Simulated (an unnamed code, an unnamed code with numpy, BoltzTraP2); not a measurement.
**GaAs: band edges, effective masses and transport**

Aim: where do the bands of GaAs have their extrema, how heavy are electrons and holes, and what Seebeck coefficient follows?

Calculated with the unnamed code; DFT LDA, scalar-relativistic, plane waves, PAW.

**Measured values to reproduce.**

For GaAs, zincblende (semi-insulating GaAs(001) reference substrate, 300 K), “Evidence of valence band perturbations in GaAsN/GaAs(001): A combined variable-angle spectroscopic ellipsometry and modulated photoreflectance investigation” (2008, arxiv:0805.2212) gives, by modulated photoreflectance, low-field lineshape fit: band gap (direct gap E0 at Gamma from PR) 1.418 ± 0.005 eV.

Most raw output is cut from this account.

## (1) The structure

The structure is cubic, space group F-43m (No. 216). The conventional cell has a = 5.654 Å, b = 5.654 Å, c = 5.654 Å, α = 90.00°, β = 90.00°, γ = 90.00°. Nearest to Ga lie 4 As at 2.45 Å. Nearest to As lie 4 Ga at 2.45 Å. Farther neighbours are not listed.

## (2) A first look on a coarse mesh

A coarse mesh with broad smearing shows cheaply whether there is a gap and how far the cell is from rest. The later settings follow from it.

Contents of input.yaml:

```yaml
crystal:
  lattice:
    - [0.0, 2.82685, 2.82685]
    - [2.82685, 0.0, 2.82685]
    - [2.82685, 2.82685, 0.0]
  atoms:
    - { symbol: Ga, position: [0.0, 0.0, 0.0] }
    - { symbol: As, position: [0.75, 0.75, 0.75] }
kpoints:
  mp_grid: { grid: [6, 6, 6] }
hamiltonian:
  xc: lda
scf:
  occupations: { method: gaussian, width: 0.05 }
output:
  forces: true
  stress: true
  eigenvalues: true
```

Run with:

```bash
$ dft run input.yaml --threads 4 --pin off --max-ram 9216MiB --backend cpu --events-out ev --progress --plain --runs-dir out
```

Wall time 1.7 s (4 threads of Intel Xeon Platinum 8375C at 2.90GHz (Ice Lake), shared host); peak memory 0.36 GiB.

This step gave:

```
free energy                         : -8481.2626 eV
pressure                            : -1.928 GPa
energy per atom                     : -4240.6313 eV
volume per atom                     : 22.59 Å³
VBM k                               : 0, 0, 0
CBM k                               : 0, 0, 0
gap on the ground-state mesh        : 0.2799 eV
direct gap on the ground-state mesh : 0.2799 eV
```

The cell starts stretched (-1.9 GPa), and the mesh shows a gap of 0.28 eV.

## (3) The cell as tabulated

The cell keeps its given size, so that the results do not carry the functional's error in volume. Symmetry or small forces leave the ions in place.

input.yaml, the sections that differ from step 2:

```yaml
kpoints:
  mp_grid: { grid: [12, 12, 12] }
scf:
  occupations: { method: gaussian, width: 0.01 }
output:
  forces: true
  stress: true
  eigenvalues: true
  populations: true
# crystal, hamiltonian: as in step 2
```

Elapsed: 1.3 s, on 4 threads; peak memory 0.46 GiB; 4.3 s of CPU time.

This step gave:

- free energy: -8481.2904 eV
- pressure: -1.877 GPa
- energy per atom: -4240.6452 eV
- gap on the ground-state mesh: 0.2848 eV
- direct gap on the ground-state mesh: 0.2848 eV

For the gap on the ground-state mesh, step 2 gave 0.280 eV; this run, with k-mesh 12×12×12 and smearing width 0.01 eV, gives 0.285 eV.

## (4) Bands over the whole zone

Transport needs the bands over the whole zone. They are solved at fixed density on 20×20×20 points, with empty bands.

input.yaml, the sections that differ from step 3:

```yaml
kpoints:
  mp_grid: { grid: [12, 12, 12] }
  band_path:
    path:
      - [[0.0, 0.0, 0.0], [-0.5, -0.5, 0.0], [-0.375, -0.375, 0.25]]
      - [[-0.375, 0.0, 0.375], [0.0, 0.0, 0.0], [0.0, 0.0, 0.5], [-0.5, -0.25, 0.25], [-0.5, -0.5, 0.0]]
    npoints: 8
scf:
  occupations: { method: gaussian, width: 0.01 }
  n_extra_bands: 8
output:
  eigenvalues: true
  boltztrap: { nscf_kmesh: [20, 20, 20] }
checkpoint:
  read: start.run
  write: ck
  compress: false
  write_wavefunctions: false
  write_every: 100000
# crystal, hamiltonian: as in step 3
```

It took 3.6 s on 4 threads; peak memory 0.46 GiB.

The electronic bands at the labelled points (eV, zero at the Fermi level of the run; v1 is the highest filled band, c1 the lowest empty one):

```tsv
point	v3	v2	v1	c1	c2	c3	c4
Γ	-0.14	-0.14	-0.14	0.14	3.54	3.54	3.54
halfway	-4.31	-1.84	-1.84	1.75	3.00	6.41	6.41
X	-7.01	-2.83	-2.83	1.21	1.42	9.90	9.90
halfway	-6.96	-3.36	-2.72	1.41	2.33	8.93	9.18
U	-6.83	-4.03	-2.41	1.71	4.41	7.68	7.85
jump to K	-6.83	-4.03	-2.41	1.71	4.41	7.68	7.85
halfway	-4.77	-2.61	-0.82	2.43	4.51	4.62	5.40
Γ	-0.14	-0.14	-0.14	0.14	3.54	3.54	3.54
halfway	-4.34	-0.82	-0.82	1.16	4.41	4.41	5.67
L	-6.83	-1.29	-1.29	0.70	4.45	4.45	7.43
halfway	-6.68	-3.40	-2.09	2.78	3.94	6.13	7.44
W	-6.83	-3.70	-3.51	4.39	4.50	5.16	5.81
halfway	-6.93	-3.30	-3.21	2.32	2.53	7.90	8.10
X	-7.01	-2.83	-2.83	1.21	1.42	9.90	9.90
```

On this path the gap is direct, 0.28 eV, with the valence top at Γ and the conduction bottom at Γ.

## (5) Curvature at the band edges

The curvature is taken from levels at small steps around each extremum, in 13 directions and at two step lengths.

input.yaml, the sections that differ from step 4:

```yaml
kpoints:
  mp_grid: { grid: [12, 12, 12] }
output:
  eigenvalues: true
  eigenstates:
    kpoints:
      - [0.0, 0.0, 0.0]
      - [0.0, 0.003599257, 0.003599257]
      - [0.003599257, 0.0, 0.003599257]
      - [0.003599257, 0.003599257, 0.0]
      - [0.002545059, 0.002545059, 0.005090118]
      - [-0.002545059, 0.002545059, 0.0]
      - [0.002545059, 0.005090118, 0.002545059]
      - [-0.002545059, 0.0, 0.002545059]
      [... 151 more points cut here ...]
# crystal, hamiltonian, scf, checkpoint: as in step 4
```

The job ended after 2.7 s (4 threads; peak memory 0.46 GiB; 9.8 s of CPU time).

Numbers from this step:

* gap: 0.2848 eV
* least direct gap at the extrema: 0.2848 eV

Principal masses from central differences at 0.008 and 0.03 1/Å; none where several bands meet, where no mass tensor could be fitted or where the gap at the point is too small for a parabola. Band extrema:

```tsv
band	point	k1	k2	k3	valleys in the zone	degeneracy	E - E_VBM (eV)	direct gap there (eV)	m1 (m_e)	m2 (m_e)	m3 (m_e)	DOS mass of one valley (m_e)	conductivity mass (m_e)	non-parabolicity (1/eV)
conduction	Γ	0	0	0	1	1	0.2848	0.2848	0.0175	0.0175	0.0175	0.0175	0.0175	3.2
conduction	L	0	0	-0.5	4	1	0.8478	1.991	0.0965	0.0965	1.72	0.252	0.141	0.48
valence	Γ	0	0	0	1	3	0	0.2848	-	-	-	-	-	-
```

Cartesian directions of the cell. Directional masses, by row:

```tsv
band	point	branch from the edge	offset from the edge (eV)	m along 100 (m_e)	m along 010 (m_e)	m along 001 (m_e)	m along 110 (m_e)	m along 101 (m_e)	m along 011 (m_e)	m along 111 (m_e)
conduction	Γ	1	0	0.0175	0.0175	0.0175	0.0175	0.0175	0.0175	0.0175
conduction	L	1	0	0.141	0.141	0.141	0.26	0.0965	0.0965	0.108
valence	Γ	1	0	0.342	0.342	0.342	2.44	2.44	2.44	0.803
valence	Γ	2	0	0.342	0.342	0.342	0.342	0.342	0.342	0.803
valence	Γ	3	0	0.0175	0.0175	0.0175	0.0168	0.0168	0.0168	0.0165
```

The band alignment (eV, zero at the valence-band maximum):

```tsv
	energy (eV)
conduction Γ	0.28
conduction L	0.85
valence Γ	0.00
valence Γ	0.00
valence Γ	0.00
```

The refined gap is 0.285 eV, within a few meV of the value on the ground-state mesh. The valence top is threefold here, which spin–orbit coupling would split.

## (6) Transport from the interpolated bands

The bands are interpolated by star functions and summed on a fine mesh. With rigid bands and one relaxation time τ, the Seebeck coefficient is free of τ and the conductivities scale with it.

This step: DFT LDA, scalar-relativistic, plane waves, PAW (unnamed code with numpy post-processing).

This step gave:

| Property | Result |
| --- | --- |
| hole density-of-states mass at 300 K | 1.13 m_e, all valleys |
| electron density-of-states mass at 300 K | 0.0375 m_e, all valleys; rough where light |
| gap used | 0.2848 eV |

Rigid bands, constant relaxation time; rows that the mesh does not resolve are left out; x, y and z agree. Transport, by row:

```tsv
T (K)	doping (cm^-3, + holes)	mu - E_VBM (eV)	S x (uV/K)	sigma/tau x (1/(Ω m s))	kappa_e/tau x (W/(m K s))	S² sigma/tau x (W/(m K² s))	R_H, B along z (cm³/C)	Lorenz number (1e-8 V²/K²)	conductivity mass (m_e)	minority/majority carriers	mean S with tau ~ 1/DOS (uV/K)
300	-1.00e21	1.286	-25.1	1.38e20	1.02e15	8.64e10	-0.005	2.47	0.205	7.40e-24	10.4
300	-3.00e20	1.052	-41.8	5.23e19	3.72e14	9.13e10	-0.0176	2.37	0.162	2.20e-19	-15.7
300	-1.00e20	0.9288	-66.7	2.12e19	1.59e14	9.44e10	-0.0581	2.49	0.133	7.50e-17	25.1
300	-3.00e19	0.8288	-51.7	8.87e18	8.33e13	2.37e10	-0.21	3.13	0.0953	1.20e-14	61.7
300	1.00e17	0.1473	625.8	8.28e15	4.00e11	3.24e9	24.6	16.1	0.343	0.0088	-511.8
300	1.00e18	0.0878	537	7.58e16	4.63e11	2.19e10	7.95	2.03	0.372	8.90e-5	344
300	3.00e18	0.0588	443.8	2.28e17	1.29e12	4.49e10	2.66	1.88	0.371	9.70e-6	366.8
300	1.00e19	0.0258	341.4	7.67e17	4.26e12	8.94e10	0.787	1.85	0.367	8.10e-7	281.7
300	3.00e19	-0.0076	249.9	2.35e18	1.29e13	1.47e11	0.252	1.83	0.359	7.40e-8	200.1
300	1.00e20	-0.0546	152.9	8.16e18	4.49e13	1.91e11	0.0692	1.84	0.345	3.60e-9	123.2
300	3.00e20	-0.1263	76	2.42e19	1.56e14	1.40e11	0.0208	2.15	0.349	7.50e-11	52.9
300	1.00e21	-0.2816	37.4	7.15e19	5.10e14	1.00e11	0.00581	2.38	0.394	5.60e-14	19.8
600	-1.00e21	1.27	-51.7	1.35e20	2.02e15	3.59e11	-0.00507	2.5	0.209	2.00e-12	7.1
600	-3.00e20	1.04	-80.3	5.11e19	7.12e14	3.29e11	-0.0179	2.32	0.166	5.90e-10	-5.8
600	-1.00e20	0.9042	-112.4	2.06e19	3.35e14	2.61e11	-0.0597	2.71	0.136	2.40e-8	71.7
600	-3.00e19	0.7787	-95.6	8.63e18	1.87e14	7.88e10	-0.22	3.62	0.098	9.10e-7	39.8
600	-1.00e19	0.6198	-68.1	4.26e18	7.15e13	1.98e10	-0.646	2.79	0.0661	5.90e-5	-20.8
600	1.00e17	0.2746	-125.6	2.71e17	1.96e13	4.27e9	-12.7	12.1	-	0.79	-196.9
600	1.00e18	0.2272	108.1	1.98e17	2.71e13	2.31e9	-9.89	22.8	-	0.14	-258
600	3.00e18	0.1768	381.1	2.84e17	2.12e13	4.13e10	-0.588	12.4	0.304	0.021	-301.2
600	1.00e19	0.1144	401.9	8.03e17	1.47e13	1.30e11	0.57	3.06	0.351	0.002	-143.9
600	3.00e19	0.0542	321.4	2.38e18	2.67e13	2.45e11	0.22	1.87	0.356	2.10e-4	154.1
600	1.00e20	-0.0198	221.9	7.91e18	8.53e13	3.89e11	0.0652	1.8	0.356	1.50e-5	172.5
600	3.00e20	-0.1096	137.2	2.32e19	2.75e14	4.38e11	0.0207	1.97	0.364	9.00e-7	101
600	1.00e21	-0.2734	72	7.07e19	9.54e14	3.67e11	0.00566	2.25	0.398	1.10e-8	41.8
900	-3.00e20	1.016	-115.8	4.92e19	1.06e15	6.59e11	-0.0183	2.39	0.172	1.20e-6	23.9
900	-1.00e20	0.8647	-150.2	1.98e19	5.21e14	4.47e11	-0.0621	2.92	0.142	2.60e-5	60.4
900	-3.00e19	0.7172	-144.7	8.09e18	2.85e14	1.69e11	-0.233	3.92	0.105	5.80e-4	11.1
900	-1.00e19	0.5695	-129.2	3.84e18	1.31e14	6.41e10	-0.687	3.78	0.0742	0.012	-44.5
900	-1.00e17	0.3574	-96.8	1.11e18	9.65e13	1.04e10	-2.66	9.63	-	0.95	-141.3
900	1.00e17	0.3526	-90.6	1.08e18	9.88e13	8.90e9	-2.7	10.1	-	0.95	-144.5
900	1.00e18	0.3321	-56.6	9.73e17	1.09e14	3.12e9	-2.8	12.4	-	0.6	-157.5
900	3.00e18	0.2948	41.6	8.57e17	1.26e14	1.48e9	-2.47	16.4	-	0.25	-182.3
900	1.00e19	0.22	280.8	1.05e18	1.18e14	8.25e10	-0.473	12.5	-	0.043	-231.3
900	3.00e19	0.135	342.2	2.40e18	8.35e13	2.81e11	0.136	3.87	0.355	0.0053	-188.6
900	1.00e20	0.0324	267.1	7.64e18	1.37e14	5.45e11	0.0604	2	0.369	4.40e-4	76.9
900	3.00e20	-0.0797	181.8	2.24e19	3.89e14	7.40e11	0.0201	1.93	0.378	3.50e-5	122.1
900	1.00e21	-0.2588	103.7	6.95e19	1.33e15	7.48e11	0.00552	2.13	0.405	1.00e-6	64.1
```

Mean of the diagonal. Seebeck coefficient against p-type doping:

```tsv
p-type doping (cm^-3)	300 K (μV/K)	600 K (μV/K)	900 K (μV/K)
1.0e17	626	-126	-90.6
1.0e18	537	108	-56.6
3.0e18	444	381	41.6
1.0e19	341	402	281
3.0e19	250	321	342
1.0e20	153	222	267
3.0e20	76	137	182
1.0e21	37.4	72	104
```

Table of density of states by energy, zero at the valence-band maximum; read off at these points:

```tsv
energy (eV)	density of states (states/eV/cell)
-1.50	1.33
-1.46	1.33
-1.40	1.21
-1.36	1.36
-1.30	1.29
-1.20	1.24
-1.16	1.34
-1.10	0.988
-1.00	0.785
-0.90	0.695
-0.80	0.6
-0.70	0.529
-0.60	0.477
-0.50	0.381
-0.40	0.328
-0.30	0.266
-0.20	0.212
-0.10	0.14
0.00	0.012
0.10	0
0.20	0
0.30	0
0.40	0
0.50	0.002
0.60	0.00300
0.70	0
0.80	0.006
0.90	0.029
1.00	0.056
1.10	0.122
1.20	0.124
1.30	0.2
1.40	0.383
1.50	0.484
1.60	0.636
1.70	0.735
```

The hot, lightly doped rows show conduction by both carriers. Its onset is set by the gap, which a semilocal level does not get right.

Settings: bands on 20×20×20 points, 1607 star functions (5 a point), sums on 120×120×120; no shift of the gap.

The thermal density-of-states mass of electrons, 0.037 mₑ, differs from 0.018 mₑ from the curvature and the valley count: the sum on the mesh is rough for so light a band.

## (7) BoltzTraP2

A public code on the same bands checks the own sums.

This step: DFT LDA, scalar-relativistic, plane waves, PAW; rigid bands, constant relaxation time (BoltzTraP2 26.3.1).

Run with:

```bash
$ btp2 -vv -n 4 interpolate -m 5 -e -0.1 -E 0.1 boltztrap.boltztrap
$ btp2 -vv -n 4 integrate interpolation.bt2 250:800:250
```

It took 6.4 s on 4 threads; peak memory 0.46 GiB; 8 s of CPU time.

Resolved: 1.6 or more steps of the interpolation mesh to the thermal or Fermi wavevector, and some 400 points in the thermal shell; interpolated between the rows of .condtens and .halltens to the stated doping; x, y and z agree. Transport, by row:

```tsv
T (K)	doping (cm^-3, + holes)	mu - E_VBM (eV)	S x (uV/K)	sigma/tau x (1/(Ω m s))	kappa_e/tau x (W/(m K s))	R_H xyz, B along z (cm³/C)	resolved by the mesh
250	-1.00e21	1.29	-44	1.39e20	8.32e14	-0.00491	no
250	-3.00e20	1.051	-17.8	5.02e19	3.25e14	-0.0192	no
250	-1.00e20	0.9299	-40.2	1.81e19	1.52e14	-0.0707	no
250	-3.00e19	0.8386	-53.7	1.25e19	5.19e13	-0.151	no
250	-1.00e19	0.6479	-71.4	7.03e18	1.99e13	-0.384	no
250	-1.00e18	0.3913	-120.6	1.31e18	1.60e12	-3.12	no
250	1.00e18	0.0678	522.8	6.92e16	3.57e11	5.24	no
250	1.00e19	0.0153	327.5	7.10e17	3.57e12	0.518	no
250	3.00e19	-0.0142	238.3	2.23e18	1.06e13	0.17	no
250	1.00e20	-0.0572	139.2	8.19e18	3.71e13	0.0525	no
250	3.00e20	-0.1266	67.5	2.45e19	1.34e14	0.0266	no
250	1.00e21	-0.2828	38.6	6.75e19	4.37e14	0.00467	no
500	-1.00e21	1.276	-47.1	1.36e20	1.69e15	-0.00505	no
500	-3.00e20	1.045	-67.2	5.12e19	6.08e14	-0.018	no
500	-1.00e20	0.9141	-92.3	2.07e19	2.92e14	-0.0604	no
500	-3.00e19	0.7983	-105	8.52e18	1.40e14	-0.214	no
500	-1.00e19	0.6323	-57.2	5.19e18	4.44e13	-0.531	no
500	-1.00e18	0.3624	-151.8	7.91e17	4.75e12	-5.02	no
500	1.00e18	0.1826	388.9	9.98e16	9.66e12	-3.33	yes
500	1.00e19	0.0834	396.5	7.84e17	7.66e12	0.588	yes
500	3.00e19	0.0322	304.8	2.36e18	2.02e13	0.203	yes
500	1.00e20	-0.0326	203.1	8.00e18	6.97e13	0.0636	yes
500	3.00e20	-0.1157	117.8	2.37e19	2.32e14	0.023	no
500	1.00e21	-0.2769	63.4	6.99e19	8.22e14	0.00522	yes
750	-1.00e21	1.259	-66.2	1.33e20	2.49e15	-0.00511	yes
750	-3.00e20	1.03	-99	5.01e19	8.87e14	-0.0181	no
750	-1.00e20	0.8863	-130	2.04e19	4.31e14	-0.0608	no
750	-3.00e19	0.7493	-120.1	8.21e18	2.47e14	-0.231	no
750	-1.00e19	0.5995	-103.5	4.25e18	9.04e13	-0.632	no
750	-1.00e18	0.3615	-131.7	9.45e17	3.58e13	-3.73	no
750	1.00e18	0.2862	-37.7	5.15e17	5.77e13	-5.32	no
750	1.00e19	0.1672	371.9	8.56e17	4.54e13	0.127	yes
750	3.00e19	0.0938	340.5	2.35e18	4.27e13	0.188	yes
750	1.00e20	0.0055	246.5	7.75e18	1.07e14	0.0631	yes
750	3.00e20	-0.0953	159.9	2.28e19	3.31e14	0.0212	yes
750	1.00e21	-0.2669	89.4	6.97e19	1.15e15	0.00543	yes
```

## (8) Transport again, with the gap or the interpolation changed

A gap that is too small overstates the minority carriers when hot, so the conduction bands are shifted up rigidly.

This step: DFT LDA, scalar-relativistic, plane waves, PAW (unnamed code with numpy post-processing).

Numbers from this step:

```yaml
gap_used: 1.412 eV
```

Mean of the diagonal. Table of Seebeck coefficient by n-type doping:

```tsv
n-type doping (cm^-3)	300 K (μV/K)	600 K (μV/K)	900 K (μV/K)
1.0e17	-	-	-429
1.0e18	-	-	-242
3.0e18	-	-	-
1.0e19	-	-68.1	-132
3.0e19	-51.7	-95.6	-145
1.0e20	-66.7	-112	-150
3.0e20	-41.8	-80.3	-116
1.0e21	-25.1	-51.7	-
```

Mean of the diagonal. Seebeck coefficient against p-type doping:

```tsv
p-type doping (cm^-3)	300 K (μV/K)	600 K (μV/K)	900 K (μV/K)
1.0e17	736	814	858
1.0e18	538	615	663
3.0e18	444	520	569
1.0e19	342	417	465
3.0e19	250	323	371
1.0e20	153	222	270
3.0e20	76	137	182
1.0e21	37.4	72	104
```

Settings: bands on 20×20×20 points, 1607 star functions (5 a point), sums on 120×120×120; conduction bands shifted by 1.13 eV, to a gap of 1.41 eV (a typed value near the measured gaps).

For p-type 1e18 cm⁻³ at 900 K the Seebeck coefficient goes from -57 to 663 µV/K.

## (9) Results

```json
{
  "gap": "0.285 eV, direct",
  "valence-band maximum": "Γ",
  "conduction-band minimum": "Γ",
  "electron masses (mₑ)": "0.0175, 0.0175, 0.0175",
  "hole masses along [100], from the top branch down (mₑ)": "0.342, 0.342, 0.0175",
  "hole masses along [111], from the top branch down (mₑ)": "0.803, 0.803, 0.0165",
  "Seebeck coefficient at 300 K, p-type 1e19 cm⁻³ (x, y, z)": "341, 341, 341 µV/K"
}
```

GaAs has a direct gap of 0.28 eV at this level, from Γ to Γ, with conductivity masses of 0.018 mₑ (from the curvature) for electrons and 0.37 mₑ (thermal average) for holes. The conduction valley is nearly isotropic. It turns non-parabolic quickly (3.2 per eV), so the mass rises with filling. The valence top is 3-fold degenerate, so holes have several branches whose masses depend on direction. Spin–orbit coupling, left out here, would split a branch off, which lowers the hole density of states and the p-type Seebeck coefficient. At 1e20 cm⁻³ and 300 K the power factor over τ is larger for holes, by a factor of 2.0; equal relaxation times are assumed, which favours heavy bands. At low doping and high temperature, carriers excited across this gap cut the Seebeck coefficient and raise the Lorenz number. In a two-band k·p picture mₑ/m* = 1 + E_P/E_g, which gives a Kane energy of 16 eV: the mass scales with the gap, so a level that opens the gap makes the electrons heavier. The Seebeck values of the summary belong to the unshifted gap; the run with the wider gap shows how much of them is due to minority carriers. Semilocal functionals usually give gaps that are too small, and light masses that are too light along with them. Spin–orbit coupling is left out, which can shift and split bands of the heavier elements. The cell is held at the given size, where this functional leaves a pressure of -1.9 GPa; gaps, masses and elastic constants belong to that cell.

Calculation against experiment:

```
                  quantity  measured              LDA
band gap (direct gap) (eV)     1.418  0.28 (-1.13 eV)
```

Measured values from arxiv:0805.2212 (2008).

How well it matches: The band gap is off by -1.13 eV: a clear miss. Local and semilocal functionals usually give gaps below the measured ones. An optical gap can lie under the band gap by the exciton's binding. Zero-point and thermal motion shift the measured gap.

[Launcher and loader lines and one remark on files are left out of these logs.]

[Logs are printed without paths, hosts, clocks, repeated set-up lines and the standing remarks that a program may print on its own settings, such as how far it seeks lower states.]

[Hosts, paths, dates, database ids (printed as entryN), source tags and the programs' standing remarks are cut or masked in the printed files.]
